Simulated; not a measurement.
# Ca3SnO (Pm-3m): Grüneisen parameters

Does Ca3SnO (Pm-3m) expand much on heating, by its phonons?

Calculated with an electronic-structure code; DFT PBEsol, scalar-relativistic, plane waves, PAW; PAW set soft_1.

## (1) Set-up

The structure is cubic, space group Pm-3m (No. 221). Conventional cell: a = 4.774 Å, b = 4.774 Å, c = 4.774 Å, α = 90.00°, β = 90.00°, γ = 90.00°. Ca has 2 O at 2.39 Å nearest. Sn has 12 Ca at 3.38 Å nearest. Nearest to O lie 6 Ca at 2.39 Å. Farther neighbours and most contacts between anions are not listed.

## (2) The dispersion

The cell comes from relaxations at this level that are not shown. Stability and thermal properties need the whole zone. Linear response on a 2×2×2 q mesh gives force constants as far as a supercell of that size would.

input.yaml reads:

```yaml
crystal:
  lattice:
    - [4.7741407006, 0.0, 0.0]
    - [0.0, 4.7741407006, 0.0]
    - [0.0, 0.0, 4.7741407006]
  atoms:
    - { symbol: Ca, position: [0.0, 0.5, 0.5] }
    - { symbol: Ca, position: [0.5, 0.0, 0.5] }
    - { symbol: Ca, position: [0.5, 0.5, 0.0] }
    - { symbol: Sn, position: [0.0, 0.0, 0.0] }
    - { symbol: O, position: [0.5, 0.5, 0.5] }
kpoints:
  mp_grid: { grid: [8, 8, 8] }
hamiltonian:
  xc: pbesol
  pseudopotentials: { kind: paw, paw: { folder: soft_1 }, xc_functional: pbe }
scf:
  occupations: { method: methfessel_paxton, width: 0.2 }
output:
  eigenvalues: true
phonons:
  method: dfpt
  qmesh: [2, 2, 2]
  temperatures: { t_max: 1000, t_step: 50 }
  qpath:
    path:
      - [[0.0, 0.0, 0.0], [0.0, 0.5, 0.0], [0.5, 0.5, 0.0], [0.0, 0.0, 0.0], [0.5, 0.5, 0.5], [0.0, 0.5, 0.0]]
      - [[0.5, 0.5, 0.5], [0.5, 0.5, 0.0]]
    npoints: 10
```

Run with:

```sh
dft run input.yaml --threads 4 --pin off --max-ram 10240MiB --backend cpu --events-out ev --progress --plain --runs-dir out
```

Numbers of over 12 decimals in the logs are rounded to 6 here.

Output:

```text
Engine: dft, aarch64-unknown-linux-gnu
Pseudopotentials: kind: paw
Pseudopotential: Ca, paw, valence charge 10, recommended cutoff 420 eV (normal), soft_1/Ca.paw
Pseudopotential: Sn, paw, valence charge 14, recommended cutoff 420 eV (normal), soft_1/Sn.paw
Pseudopotential: O, paw, valence charge 6, recommended cutoff 420 eV (normal), soft_1/O.paw
Functional definition: PBEsol
  exchange = pbesol_x
  correlation = pbesol_c
Crystal: 5 atoms, lattice volume = 108.814 Å³
Basis set: ecut = 420 eV, 2103 PW (Γ), exchange–correlation on 64×64×64 points (8 copies of the dense FFT grid, shifted against one another)
Bands: 30, of which v1, the nominal top of the filled ones, is band 25 counted from 1 (24 counted from 0)
Symmetry: 48 space group operations
k-points: 35 of 512
Non-local potential: Ca, projectors of the file, l = 0: 3, l = 1: 2, l = 2: 2
Non-local potential: Sn, projectors of the file, l = 0: 2, l = 1: 2, l = 2: 2, l = 3: 1
Non-local potential: O, projectors of the file, l = 0: 2, l = 1: 2, l = 2: 1
PAW form: soft (Blöchl's): semilocal exchange-correlation on the pseudo side does not see the compensation charge
PAW frozen core: Ca, regenerated for the run's functional, and the local potential with it (the file was generated under x = pbe(κ = 0.804, μ = 0.219515), c = pbe(β = 0.066725))
PAW frozen core: Sn, regenerated for the run's functional, and the local potential with it (the file was generated under x = pbe(κ = 0.804, μ = 0.219515), c = pbe(β = 0.066725))
PAW frozen core: O, regenerated for the run's functional, and the local potential with it (the file was generated under x = pbe(κ = 0.804, μ = 0.219515), c = pbe(β = 0.066725))
PAW one-centre angular grid: Ca, 110 points (default); XC on 64 Gauss nodes
PAW one-centre angular grid: Sn, 590 points (default); XC on 64 Gauss nodes
PAW one-centre angular grid: O, 110 points (default); XC on 64 Gauss nodes
Initial density: superposition of atomic densities (chi_scale 0.1, normalization cell, long waves kept (reshape's long-wave potential 0.00 eV rms))
Initial wavefunctions: pseudopotential atomic-orbital guess
Functional: x = pbesol(κ = 0.804, μ = 0.123457), c = pbesol(β = 0.046)
SCF iter   1: F=—  HF=-11900.932495 eV  |F-HF|=—  |Δ(HF+E_count)|=         —  Δρ=1.18e-1  dr2=1.67e1  ethr=3.10e-3  ⟨swp⟩=9.4  Hψ=11774  notcnv=0
automatic band count: the SCF goes on with 35 bands, as 30 were too few: they end inside the smearing window of the response
preconditioner: auto → Resta (q_TF=auto, 2.397 Å⁻¹)  ε∞=2.8  [insulator: Δε(μ)=0.214 eV  Ē_g=17.797 eV  σ=0.200 eV  W_gap=0.60  n_scr=26 (ndim 8)  ℏωp=23.6 eV  f_vac=0.000  D(μ)=0.38/eV (n_scr^D=0)  ε∞_Penn≈2.8]
SCF iter   2: F=—  HF=-11897.913008 eV  |F-HF|=—  |Δ(HF+E_count)|=    3.02e0  S|Δr|=    0.00e0  Δρ=2.07e-2  dr2=6.99e-1  ethr=3.10e-3  ⟨swp⟩=3.3  Hψ=2814  notcnv=0  defer=130
preconditioner: auto → Kerker (q_TF=auto, 2.397 Å⁻¹)  [metal: Δε(μ)=0.118 eV  Ē_g=18.406 eV  σ=0.200 eV  W_gap=0.48  n_scr=26 (ndim 8)  ℏωp=23.6 eV  f_vac=0.000  D(μ)=0.18/eV (n_scr^D=0)]
SCF iter   3: F=—  HF=-11897.875414 eV  |F-HF|=—  |Δ(HF+E_count)|=   3.76e-2  S|Δr|=    0.00e0  Δρ=9.90e-3  dr2=2.13e-1  ethr=1.40e-3  ⟨swp⟩=2.0  Hψ=1854  notcnv=0  defer=139
SCF iter   4: F=—  HF=-11897.840176 eV  |F-HF|=—  |Δ(HF+E_count)|=   3.52e-2  S|Δr|=    0.00e0  Δρ=2.70e-3  dr2=2.21e-2  ethr=4.27e-4  ⟨swp⟩=2.0  Hψ=1261  notcnv=0  defer=139
SCF iter   5: F=—  HF=-11897.835317 eV  |F-HF|=—  |Δ(HF+E_count)|=   4.86e-3  S|Δr|=    0.00e0  Δρ=9.52e-4  dr2=1.77e-3  ethr=4.42e-5  ⟨swp⟩=2.0  Hψ=1620  notcnv=0  defer=147
SCF iter   6: F=—  HF=-11897.834867 eV  |F-HF|=—  |Δ(HF+E_count)|=   4.51e-4  S|Δr|=    0.00e0  Δρ=4.42e-4  dr2=4.47e-4  ethr=3.54e-6  ⟨swp⟩=3.0  Hψ=1849  notcnv=0  defer=147
SCF iter   7: F=—  HF=-11897.834774 eV  |F-HF|=—  |Δ(HF+E_count)|=   9.27e-5  S|Δr|=    0.00e0  Δρ=1.30e-4  dr2=2.79e-5  ethr=8.93e-7  ⟨swp⟩=2.0  Hψ=1239  notcnv=0  defer=147
SCF iter   8: F=—  HF=-11897.834768 eV  |F-HF|=—  |Δ(HF+E_count)|=   6.31e-6  S|Δr|=    0.00e0  Δρ=2.42e-5  dr2=6.81e-7  ethr=5.59e-8  ⟨swp⟩=2.0  Hψ=1548  notcnv=0  defer=147
SCF iter   9: F=—  HF=-11897.834766 eV  |F-HF|=—  |Δ(HF+E_count)|=   2.11e-6  S|Δr|=    0.00e0  Δρ=6.17e-6  dr2=3.99e-8  ethr=1.36e-9  ⟨swp⟩=2.0  Hψ=1546  notcnv=0  defer=147
SCF iter  10: F=—  HF=-11897.834766 eV  |F-HF|=—  |Δ(HF+E_count)|=   8.07e-9  S|Δr|=    0.00e0  Δρ=1.25e-6  dr2=1.32e-9  ethr=7.98e-11  ⟨swp⟩=2.1  Hψ=1861  notcnv=0  defer=147
[...]
SCF iter  12: F=—  HF=-11897.834766 eV  |F-HF|=—  |Δ(HF+E_count)|=  1.82e-11  S|Δr|=    0.00e0  Δρ=1.38e-7  dr2=1.67e-11  ethr=1.00e-12  ⟨swp⟩=14.0  Hψ=7056  notcnv=0
SCF iter  13: F=-11897.834766 eV  HF=-11897.834766 eV  |F-HF|=3.64e-12  |Δ(HF+E_count)|=  3.64e-12  S|Δr|=    0.00e0  Δρ=2.22e-8  dr2=6.39e-13  ethr=1.00e-12  ⟨swp⟩=5.6  Hψ=4189  notcnv=0
SCF 1 converged in 13 iterations: F = -11897.834766 eV  dr2 = 6.39e-13
  greatest PAW one-centre occupation: 0.995 electrons in one spin orbital (limit 2), on the Ca atom at site 2 (counted from 0), in its partial waves of l = 0
Initial density: read from a saved state, or passed on in memory by an earlier SCF of this step, an earlier step, the calling program or the single point that the run made first
iter 1 solved again at ethr=5.11e-7 eV; its pass at ethr=3.10e-3 eV (dr2=2.55e-4 eV) is discarded
SCF iter   1: F=—  HF=-11897.834767 eV  |F-HF|=—  |Δ(HF+E_count)|=         —  Δρ=9.62e-7  dr2=1.30e-9  ethr=5.11e-7  ⟨swp⟩=3.3  Hψ=7779  notcnv=0
eigensolver tolerance schedule: the retry pair's looser diagonalisation over-reported the residual by 196170.17 of it (diagonalisation noise at an unbounded share of the residual, at the tolerance the schedule requests for it); recorded, not acted on — ethr = c·dr2/N_el stays at c = 1.0e-1
preconditioner: auto → Kerker (q_TF=auto, 2.397 Å⁻¹)  [metal: Δε(μ)=0.118 eV  Ē_g=17.561 eV  σ=0.200 eV  W_gap=0.48  n_scr=26 (ndim 8)  ℏωp=23.6 eV  f_vac=0.000  D(μ)=0.16/eV (n_scr^D=0)]
SCF iter   2: F=—  HF=-11897.834766 eV  |F-HF|=—  |Δ(HF+E_count)|=   1.75e-6  S|Δr|=    0.00e0  Δρ=5.20e-7  dr2=3.17e-10  ethr=2.60e-12  ⟨swp⟩=4.1  Hψ=3102  notcnv=0
SCF iter   3: F=—  HF=-11897.834766 eV  |F-HF|=—  |Δ(HF+E_count)|=  6.55e-11  S|Δr|=    0.00e0  Δρ=2.88e-7  dr2=1.05e-10  ethr=1.00e-12  ⟨swp⟩=1.3  Hψ=1064  notcnv=0
SCF iter   4: F=—  HF=-11897.834766 eV  |F-HF|=—  |Δ(HF+E_count)|=  2.36e-11  S|Δr|=    0.00e0  Δρ=2.00e-7  dr2=5.35e-11  ethr=1.00e-12  ⟨swp⟩=1.0  Hψ=1050  notcnv=0
SCF iter   5: F=—  HF=-11897.834766 eV  |F-HF|=—  |Δ(HF+E_count)|=  1.27e-11  S|Δr|=    0.00e0  Δρ=1.24e-7  dr2=2.20e-11  ethr=1.00e-12  ⟨swp⟩=1.0  Hψ=1050  notcnv=0
SCF iter   6: F=—  HF=-11897.834766 eV  |F-HF|=—  |Δ(HF+E_count)|=    0.00e0  S|Δr|=    0.00e0  Δρ=9.50e-8  dr2=1.24e-11  ethr=1.00e-12  ⟨swp⟩=2.1  Hψ=1609  notcnv=0
SCF iter   7: F=-11897.834766 eV  HF=-11897.834766 eV  |F-HF|=5.46e-12  |Δ(HF+E_count)|=  1.82e-12  S|Δr|=    0.00e0  Δρ=7.58e-8  dr2=8.68e-12  ethr=1.00e-12  ⟨swp⟩=2.0  Hψ=1647  notcnv=0
SCF 2 converged in 7 iterations: F = -11897.834766 eV  dr2 = 8.68e-12
  greatest PAW one-centre occupation: 0.995 electrons in one spin orbital (limit 2), on the Ca atom at site 1 (counted from 0), in its partial waves of l = 0
phonons: the bands overlap, so this run is a metal and interpolates without the dipole-dipole term. If the crystal is really an insulator or semiconductor, its LO-TO splitting is missing
NSCF: frozen V_eff on 35 k-points
NSCF: frozen V_eff on 125 k-points
DFPT response loops at q = (0, 0, 0) (fractional): preconditioner auto → Kerker (q_TF=auto, 2.397 Å⁻¹) (partly filled bands, converged f_vac=0.000); β = 1.00, the filter's whole step (`scf.mixing.beta` (0.50) is not read by the response loops under this deck's `scf.mixing.preconditioner`; to damp them name `kerker` or `kerker_dos`, under which they read `scf.mixing.beta`, and type it under 1.00, their step now; both keys bind the ground state too); Broyden in place of MSR1
NSCF: frozen V_eff on 250 k-points
DFPT response loops at q = (0, 0, -0.5) (fractional): mixed as the last ones told, above
NSCF: frozen V_eff on 250 k-points
DFPT response loops at q = (0, -0.5, -0.5) (fractional): mixed as the last ones told, above
NSCF: frozen V_eff on 250 k-points
DFPT response loops at q = (-0.5, -0.5, -0.5) (fractional): mixed as the last ones told, above
SCF converged after 13 iterations
Stability not checked: this state was not tested for a lower state beside it, because cold or Methfessel-Paxton smearing, or corrected tetrahedra, fill the levels in a way that the test cannot read (fill_not_monotonic; see scf.lower_state_search)
Free energy (F): -11897.834766 eV
Harris-Foulkes:  -11897.834766 eV  (|F-HF|=3.64e-12)
Internal energy: -11897.835236 eV  (E = F + TS)
E sigma→0 (E₀):  -11897.834883 eV
Entropy (-TS):   0.000470 eV (0.094 meV/atom)
Fermi energy:    9.638625 eV
--- Per-component energies (eV) ---
  E_band       = -455.828178
  E_kinetic    = 1104.162330
  E_local      = -3434.043479  (includes V_loc(G=0)·N_el)
  E_nonlocal   = 472.568324
  E_hartree    = 1317.880101
  E_xc         = -578.298939
  E_vxc        = -649.415132  (∫ρ·V_xc dr)
  E_paw        = -6984.118928  (= ΣΔE_a)
  E_vpaw       = -584.861449  (= ΣTr[D̂ρ^β])
  E_aug_tail   = 0.001043  (compensation charges beyond the density's cutoff)
  E_ewald      = -3796.662198
  E_core_change = 0.676511  (= ΣΔE_core)
  E_smearing   = 0.000470  (= −TS)
  E_closure    = 0.000000  (closes the sum)
  Σ components = -11897.834766   (vs F -11897.834766, Δ=0.00e0)
--- Band table (eV; the first three rows and the last of 35) ---
  k-point 0: bands = [... 21 lower, 5.5094, 9.5863, 9.5863, 9.7736, 9.7736, 9.7736, 10.3855, 10.3855, ... 6 higher]
  k-point 1: bands = [... 21 lower, 5.4922, 8.6274, 9.4665, 9.4665, 9.7046, 10.3523, 10.4376, 10.8056, ... 6 higher]
  k-point 2: bands = [... 21 lower, 5.4515, 7.5425, 9.0989, 9.0989, 10.0342, 10.5805, 10.8698, 11.5011, ... 6 higher]
  k-point 34: bands = [... 21 lower, 4.2419, 8.0533, 8.0533, 8.0533, 10.6745, 10.6745, 10.6745, 12.3697, ... 6 higher]
--- Phonons (Γ-DFPT): 4 representative perturbations + reference (Σ response iterations 13) ---
  ASR residual: 4.995e-4 → 0.000e0 eV/Å²; symmetrization residual: 4.369e-6 eV/Å²
  ASR residual per site (eV/Å²): 5.00e-4 5.00e-4 5.00e-4 2.13e-5 4.70e-4
  Γ frequencies (cm⁻¹): 0.00 0.00 0.00 118.77 118.77 118.77 153.10 153.10 153.10 249.62 249.62 249.62 293.74 293.74 293.74
--- Phonons (arbitrary-q DFPT): 4 irreducible q on the 2×2×2 mesh ---
  q = [0.0000, 0.0000, 0.0000] (star 1, of the zone-centre solve; hermiticity 1.31e-6, symmetrization 1.14e-12): -0.00 0.00 0.00 118.77 118.77 118.77 153.10 153.10 153.10 249.62 249.62 249.62 293.74 293.74 293.74
  q = [0.0000, 0.0000, -0.5000] (star 3, 9 solved perturbations in 975 linear systems a pass and spin channel, the states on 125 of 512 k-point pairs; hermiticity 1.00e-6, symmetrization 2.96e-7): 88.50 88.50 110.24 115.17 115.17 151.46 169.07 169.07 183.80 232.88 232.88 240.79 296.33 296.33 389.21
  q = [0.0000, -0.5000, -0.5000] (star 3, 9 solved perturbations in 975 linear systems a pass and spin channel, the states on 125 of 512 k-point pairs; hermiticity 5.93e-7, symmetrization 1.10e-7): 79.33 94.23 98.23 98.23 161.82 161.82 161.84 161.84 166.86 198.36 244.04 290.21 302.03 339.87 339.87
  q = [-0.5000, -0.5000, -0.5000] (star 1, 4 solved perturbations in 350 linear systems a pass and spin channel, the states on 125 of 512 k-point pairs; hermiticity 1.20e-6, symmetrization 2.45e-8): 74.94 74.94 74.94 101.42 101.42 101.42 167.53 167.53 220.75 220.75 220.75 333.87 346.38 346.38 346.38
  sum rule: each row above includes the acoustic sum rule's correction from the zone centre's row sums; it moved no ω² by more than (2.83 cm⁻¹)²
  mesh force constants: q→R imaginary residual 5.73e-18; ASR residual 4.995e-4 → 0.000e0 eV/Å²; symmetrization residual 1.510e-14 eV/Å²
  interpolated dispersion: 62 rows × 15 modes
  density of states and harmonic sums: on the 14×14×14 q-mesh, interpolated from the force constants of a 2×2×2 supercell (no non-analytic term)
  largest difference from the sums on the solved wave vectors: F 8.34e-2 eV, S 1.16e-4 and C_V 3.22e-5 eV/K
  zero-point energy: 0.176948 eV/cell   skipped modes (ω ≤ 0): 3   left out of the sums: 7.29e-5 of the cell's modes: C_V's classical limit lies that fraction below 3 k_B per atom; for a crystal, a wire or a layer, F and S can be off by more, and a phonons.interpolated_qmesh denser along its periods is the remedy for the sampling
```

Wall time 3.8 min (4 threads of Arm Neoverse V1, shared host); peak memory 1.4 GiB.

In the SCF lines HF is the Harris–Foulkes energy and dr2 the Hartree energy of the density residual, in eV; the loop may stop once dr2 is under the threshold and the program's other checks hold. Hψ counts applications of the Hamiltonian.

Numbers from this step:

- volume per atom: 21.76 Å³
- gap on the k-mesh: 0 eV
- sum-rule residual before enforcement: 5.00e-4 eV/Å²
- lowest frequency on the path: 0 cm⁻¹
- point group: m-3m
- highest frequency on the path or at a solved wavevector: 389.2 cm⁻¹
- mean frequency: 190.3 cm⁻¹
- Debye temperature (second moment): 390 K
- logarithmic mean frequency: 169.3 cm⁻¹
- highest optical mode at the zone centre (no LO-TO term): 293.7 cm⁻¹
- lowest optical zone-centre mode: 118.8 cm⁻¹
- lowest mode on the q mesh (acoustic modes at Γ apart): 74.94 cm⁻¹
- zero-point energy per atom: 35.39 meV
- heat capacity at 300 K: 23.01 J/(mol atoms K)
- vibrational entropy at 300 K: 31.14 J/(mol atoms K)

Frequencies (cm⁻¹) solved at each irreducible wavevector; negative means imaginary. Frequencies by wavevector, by row:

```tsv
q in reciprocal lattice units	star	mode 1	mode 2	mode 3	mode 4	mode 13	mode 14	mode 15
0 0 0	1	0	0	0	118.8	293.7	293.7	293.7
0 0 -0.5	3	88.5	88.5	110.2	115.2	296.3	296.3	389.2
0 -0.5 -0.5	3	79.3	94.2	98.2	98.2	302	339.9	339.9
-0.5 -0.5 -0.5	1	74.9	74.9	74.9	101.4	346.4	346.4	346.4
```

Symmetry leaves 4 wavevectors to solve. The lowest mode among them, the acoustic zeros apart, lies at q = (-0.5, -0.5, -0.5) and is real, 74.9 cm⁻¹.

## (3) Relaxing at another volume, volume ratio 0.97

The volume is scaled by 0.97 and held; symmetry leaves nothing to relax, so this is a single point. The modes can then be followed against volume.

input.yaml, the sections that differ from step 2:

```yaml
crystal:
  lattice:
    - [4.7259137599, 0.0, 0.0]
    - [0.0, 4.7259137599, 0.0]
    - [0.0, 0.0, 4.7259137599]
  atoms:
    - { symbol: Ca, position: [0.0, 0.5, 0.5] }
    - { symbol: Ca, position: [0.5, 0.0, 0.5] }
    - { symbol: Ca, position: [0.5, 0.5, 0.0] }
    - { symbol: Sn, position: [0.0, 0.0, 0.0] }
    - { symbol: O, position: [0.5, 0.5, 0.5] }
output:
  forces: true
  stress: true
  eigenvalues: true
# kpoints, hamiltonian, scf: as in step 2
# phonons: removed
```

Output:

```text
[...]
Crystal: 5 atoms, lattice volume = 105.550 Å³
Basis set: ecut = 420 eV, 2103 PW (Γ), exchange–correlation on 64×64×64 points (8 copies of the dense FFT grid, shifted against one another)
Bands: 30, of which v1, the nominal top of the filled ones, is band 25 counted from 1 (24 counted from 0)
Symmetry: 48 space group operations
[...]
k-points: 35 of 512
[...]
k-point 0: bands = [... 21 lower, 5.8268, 9.9157, 9.9157, 10.1587, 10.1587, 10.1587, 10.7118, 10.7118, ... 1 higher]
  k-point 1: bands = [... 21 lower, 5.8083, 8.9736, 9.8239, 9.8239, 10.0375, 10.7347, 10.7651, 11.1621, ... 1 higher]
  k-point 2: bands = [... 21 lower, 5.7642, 7.8729, 9.4404, 9.4404, 10.3767, 10.9110, 11.2732, 11.8819, ... 1 higher]
  k-point 34: bands = [... 21 lower, 4.4837, 8.4060, 8.4060, 8.4060, 11.0626, 11.0626, 11.0626, 12.7620, ... 1 higher]
[key lines of the parts left out:]
SCF converged after 10 iterations
Free energy (F): -11897.815514 eV
Fermi energy:    9.982765 eV
P = ⅓ Tr σ = 1.9416 GPa (19.416 kbar)
```

Wall time 2.1 s (4 threads); peak memory 0.43 GiB.

Numbers from this step:

```
pressure        : 1.942 GPa
volume per atom : 21.11 Å³
```

The run ends at a pressure of 1.94 GPa.

## (4) Phonons at the other volume, volume ratio 0.97

The phonons are repeated at this volume on the same k and q meshes.

input.yaml, as its differences from that of step 3:

```diff
@@ -19,4 +19,11 @@
 output:
-  forces: true
-  stress: true
   eigenvalues: true
+phonons:
+  method: dfpt
+  qmesh: [2, 2, 2]
+  temperatures: { t_max: 1000, t_step: 50 }
+  qpath:
+    path:
+      - [[0.0, 0.0, 0.0], [0.0, 0.5, 0.0], [0.5, 0.5, 0.0], [0.0, 0.0, 0.0], [0.5, 0.5, 0.5], [0.0, 0.5, 0.0]]
+      - [[0.5, 0.5, 0.5], [0.5, 0.5, 0.0]]
+    npoints: 10
```

Output:

```text
[...]
Crystal: 5 atoms, lattice volume = 105.550 Å³
Basis set: ecut = 420 eV, 2103 PW (Γ), exchange–correlation on 64×64×64 points (8 copies of the dense FFT grid, shifted against one another)
Bands: 30, of which v1, the nominal top of the filled ones, is band 25 counted from 1 (24 counted from 0)
Symmetry: 48 space group operations
k-points: 35 of 512
[...]
SCF iter   1: F=—  HF=-11900.774887 eV  |F-HF|=—  |Δ(HF+E_count)|=         —  Δρ=1.17e-1  dr2=1.56e1  ethr=3.10e-3  ⟨swp⟩=9.2  Hψ=11729  notcnv=0
[...]
SCF iter  13: F=-11897.815514 eV  HF=-11897.815514 eV  |F-HF|=1.82e-12  |Δ(HF+E_count)|=  5.46e-12  S|Δr|=    0.00e0  Δρ=2.94e-8  dr2=9.33e-13  ethr=1.00e-12  ⟨swp⟩=13.5  Hψ=6801  notcnv=0
SCF 1 converged in 13 iterations: F = -11897.815514 eV  dr2 = 9.33e-13
[...]
SCF iter   7: F=-11897.815514 eV  HF=-11897.815514 eV  |F-HF|=1.82e-12  |Δ(HF+E_count)|=  3.64e-12  S|Δr|=    0.00e0  Δρ=6.66e-8  dr2=6.41e-12  ethr=1.00e-12  ⟨swp⟩=2.0  Hψ=1311  notcnv=0
SCF 2 converged in 7 iterations: F = -11897.815514 eV  dr2 = 6.41e-12
[...]
NSCF: frozen V_eff on 35 k-points
[...]
SCF converged after 13 iterations
[...]
Free energy (F): -11897.815514 eV
[...]
Internal energy: -11897.815957 eV  (E = F + TS)
E sigma→0 (E₀):  -11897.815625 eV
Entropy (-TS):   0.000443 eV (0.089 meV/atom)
Fermi energy:    9.982769 eV
[...]
--- Band table (eV; the first three rows and the last of 35) ---
  k-point 0: bands = [... 21 lower, 5.8268, 9.9157, 9.9157, 10.1587, 10.1587, 10.1587, 10.7118, 10.7118, ... 6 higher]
  k-point 1: bands = [... 21 lower, 5.8083, 8.9736, 9.8239, 9.8239, 10.0375, 10.7347, 10.7651, 11.1621, ... 6 higher]
  k-point 2: bands = [... 21 lower, 5.7642, 7.8729, 9.4404, 9.4404, 10.3767, 10.9110, 11.2732, 11.8819, ... 6 higher]
  k-point 34: bands = [... 21 lower, 4.4837, 8.4060, 8.4060, 8.4060, 11.0626, 11.0626, 11.0626, 12.7620, ... 6 higher]
[...]
ASR residual: 4.296e-4 → 0.000e0 eV/Å²; symmetrization residual: 4.100e-6 eV/Å²
  ASR residual per site (eV/Å²): 4.30e-4 4.30e-4 4.30e-4 1.10e-5 3.96e-4
[...]
--- Phonons (arbitrary-q DFPT): 4 irreducible q on the 2×2×2 mesh ---
[...]
interpolated dispersion: 62 rows × 15 modes
[...]
```

Wall time 3.7 min (4 threads); peak memory 1.4 GiB; 15 min of CPU time.

This step gave:

```yaml
sum_rule_residual_before_enforcement: 4.30e-4 eV/Å²
highest_frequency_on_the_path_or_at_a_solved_wavevector: 403.2 cm⁻¹
mean_frequency: 199.5 cm⁻¹
debye_temperature_second_moment: 409 K
logarithmic_mean_frequency: 177.3 cm⁻¹
highest_optical_mode_at_the_zone_centre_no_lo_to_term: 315.0 cm⁻¹
lowest_optical_zone_centre_mode: 126.1 cm⁻¹
lowest_mode_on_the_q_mesh_acoustic_modes_at_gamma_apart: 79.12 cm⁻¹
zero_point_energy_per_atom: 37.1 meV
heat_capacity_at_300_k: 22.83 J/(mol atoms K)
vibrational_entropy_at_300_k: 30.10 J/(mol atoms K)
```

Frequencies (cm⁻¹) solved at each irreducible wavevector; negative means imaginary. Frequencies by wavevector, by row:

```tsv
q in reciprocal lattice units	star	mode 1	mode 2	mode 3	mode 4	mode 13	mode 14	mode 15
0 0 0	1	0	0	0	126.1	315	315	315
0 0 -0.5	3	92.1	92.1	115.2	120.1	318.4	318.4	403.2
0 -0.5 -0.5	3	84.5	99.5	102.2	102.2	314.8	358.1	358.1
-0.5 -0.5 -0.5	1	79.1	79.1	79.1	105.1	364.5	364.5	364.5
```

The highest optical mode at the zone centre (no LO-TO term) is 315.0 cm⁻¹, +21.2 cm⁻¹ against the base run.

(Continued in part 2 of 2.)

[Logs are printed without paths, hosts, clocks, repeated set-up lines and the standing remarks that a program may print on its own settings, such as how far it seeks lower states.]

[Hosts, paths, dates, database ids (printed as entryN), source tags and the programs' standing remarks are cut or masked in the printed files.]
